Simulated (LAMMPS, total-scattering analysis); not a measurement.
# Assigning the peaks of a pair distribution function

The sample: 26SiO2-64TiO2-4Gd2O3-7NiO (mol %) (Si 8.7, Ti 21.2, Gd 2.3, Ni 2.2, O 65.5 atom %) at 300 K, zero pressure, ρ₀ = 0.0668 Å⁻³. The data come from classical molecular dynamics (LAMMPS) with the Morse and Coulomb pair potential with partial charges (Pedone, Malavasi, Menziani, Cormack and Segre, J. Phys. Chem. B 110, 11780 (2006)). The average runs over 8.0 ps of 598 atoms. It is rigid on the time of the run, a glass quenched from the melt; how it was made: 598 atoms placed at random at 3.58 g/cm^3, melted at 4000 K for 8 ps, cooled at 200 K/ps.

The totals are in Faber–Ziman form. Below 4 Å⁻¹ the partials are summed on the cell's own reciprocal vectors (from 0.30 Å⁻¹) and folded with a Gaussian of σ = 0.07 Å⁻¹; above it they are transforms of g(r) out to 10.4 Å, tapered over the last 40 %. X-rays take neutral-atom form factors; neutrons are left out, since Gd absorb resonantly. G(r) = 4πrρ₀[g(r) − 1] carries the resolution of a Lorch-windowed transform up to 22 Å⁻¹. The patterns are simulated, not measured. The potential has fixed partial charges and no three-body term, so angles and changes of cation coordination with composition are its weak points, and some glasses come out too dense.

```tsv
Q (Å⁻¹)	X-ray
0.6	-0.14
0.9	-0.13
1.2	-0.04
1.5	0.70
1.8	1.42
2.1	1.17
2.4	0.72
2.7	0.34
3.0	0.56
3.3	0.68
3.6	1.06
3.9	1.17
4.2	1.37
4.5	1.29
4.8	1.00
5.1	0.85
5.4	0.90
5.7	1.03
6.0	1.02
6.3	0.91
6.6	0.86
6.9	0.88
7.2	1.00
7.5	1.11
7.8	1.13
8.1	1.09
8.4	1.03
8.7	0.98
9.0	0.95
9.3	0.97
9.6	0.98
9.9	0.97
10.2	0.96
10.5	0.97
10.8	1.00
11.1	1.03
11.4	1.06
11.7	1.06
12.0	1.03
```

G(r):

```tsv
r (Å)	X-ray
1.0	-0.85
1.1	-0.92
1.2	-0.98
1.3	-0.97
1.4	-0.85
1.5	-0.63
1.6	0.05
1.7	1.23
1.8	1.82
1.9	1.01
2.0	-0.31
2.1	-0.82
2.2	-0.74
2.3	-0.84
2.4	-1.10
2.5	-1.22
2.6	-1.24
2.7	-1.25
2.8	-1.30
2.9	-1.36
3.0	-1.29
3.1	-0.86
3.2	-0.01
3.3	0.95
3.4	1.51
3.5	1.49
3.6	1.01
3.7	0.48
3.8	0.22
3.9	0.17
4.0	0.14
4.1	0.16
4.2	0.36
4.3	0.62
4.4	0.74
4.5	0.71
4.6	0.59
4.7	0.41
4.8	0.22
4.9	-0.01
5.0	-0.24
5.1	-0.41
5.2	-0.43
5.3	-0.38
5.4	-0.34
5.5	-0.33
5.6	-0.28
5.7	-0.20
5.8	-0.13
5.9	-0.07
6.0	-0.03
```

Q: Assign the low-r maxima. Which coordination numbers can be read off, and what are they?

Each pair enters with the weight ci cj fi fj (2 − δij)/⟨f⟩², taking f = Z for X-rays at Q = 0: Ti–O 0.28; O–O 0.16; Ti–Ti 0.12; Gd–O 0.09; Ti–Gd 0.08; Si–O 0.07; Si–Ti 0.06; Ni–O 0.04 (X-ray).

| radiation | maximum (Å) | G (Å⁻²) | pairs that make it (share of the curvature of G, each pair at the same resolution) |
| --- | --- | --- | --- |
| X-ray | 1.79 | 1.85 | Ti–O 99 % |
| X-ray | 3.44 | 1.59 | Ti–Ti 62 %, Gd–Gd 18 %, Si–Ti 12 % |
| X-ray | 4.43 | 0.75 | Ti–O 54 %, Gd–Gd 24 %, Si–Gd 13 % |

The first shell (Si–O, 1.61 Å) shares its range with Ti–O (1.79 Å) and Ni–O (1.98 Å), so its area is a weighted sum. The maxima can be assigned, but 1 total can't separate 15 partials, so the counts below come from the model itself.

From the coordinates:

```csv
pair,first peak (Å),g there,first minimum (Å),g there,neighbours
Si–O,1.61,21.3,2.06,0.00,"4.0 O per Si, 0.5 Si per O"
Ti–O,1.79,14.9,2.50,0.05,"4.3 O per Ti, 1.4 Ti per O"
Ni–O,1.98,6.7,2.60,0.18,"4.0 O per Ni, 0.1 Ni per O"
Gd–O,2.21,4.6,2.98,0.29,"5.3 O per Gd, 0.2 Gd per O"
O–O,2.69,2.9,3.84,0.67,9.9
Si–Si,3.10,5.1,3.50,0.01,0.8
Si–Ni,3.21,3.1,3.82,0.20,"0.3 Ni per Si, 1.4 Si per Ni"
Ti–Ni,3.21,3.5,4.02,0.53,"0.4 Ni per Ti, 4.1 Ti per Ni"
Si–Ti,3.33,5.1,3.68,0.39,"3.0 Ti per Si, 1.2 Si per Ti"
Ti–Ti,3.47,4.1,3.90,0.52,3.3
```

Bonded neighbours (only these pairs count: cutoffs Si–O 2.06 Å, Ti–O 2.5 Å, Gd–O 2.98 Å, Ni–O 2.6 Å): Si: 4 100 %; Ti: 4 78 %, 5 20 %, 6 2.2 %; Gd: 4 14 %, 5 50 %, 6 25 %, 7 7.1 %, 8 3.6 %; Ni: 3 14 %, 4 67 %, 5 19 %; O: 2 78 %, 3 21 %, 4 1.0 %. For Gd–O g doesn't fall to zero at the cutoff, so those shares hang on where it is put. Bridging oxygens per network former of four or fewer bonds: Si: Q0 35 %, Q1 46 %, Q2 19 %. Oxygen by network formers bound (Si, B, P, Ge and Al count): none 53 %, one 42 %, two 5.6 %. O–Si–O peak at 110°, O–Ti–O peak at 104° and O–Gd–O peak at 80°. These counts come from 4 frames.

Anions around each cation, with the position of the first peak: Gd 5.3 (Gd–O 2.21 Å, to 2.98 Å), Ni 4.0 (Ni–O 1.98 Å, to 2.60 Å), Ti 4.3 (Ti–O 1.79 Å, to 2.50 Å) and Si 4.0 (Si–O 1.61 Å, to 2.06 Å).

The run (LAMMPS, dynamics of 20861 steps in all, Gd14Ti127Si52Ni13O392, 598 atoms) took 56 s on 1 thread of Arm Neoverse V2, shared host.

[Logs are printed without paths, hosts, clocks, repeated set-up lines and the standing remarks that a program may print on its own settings, such as how far it seeks lower states.]
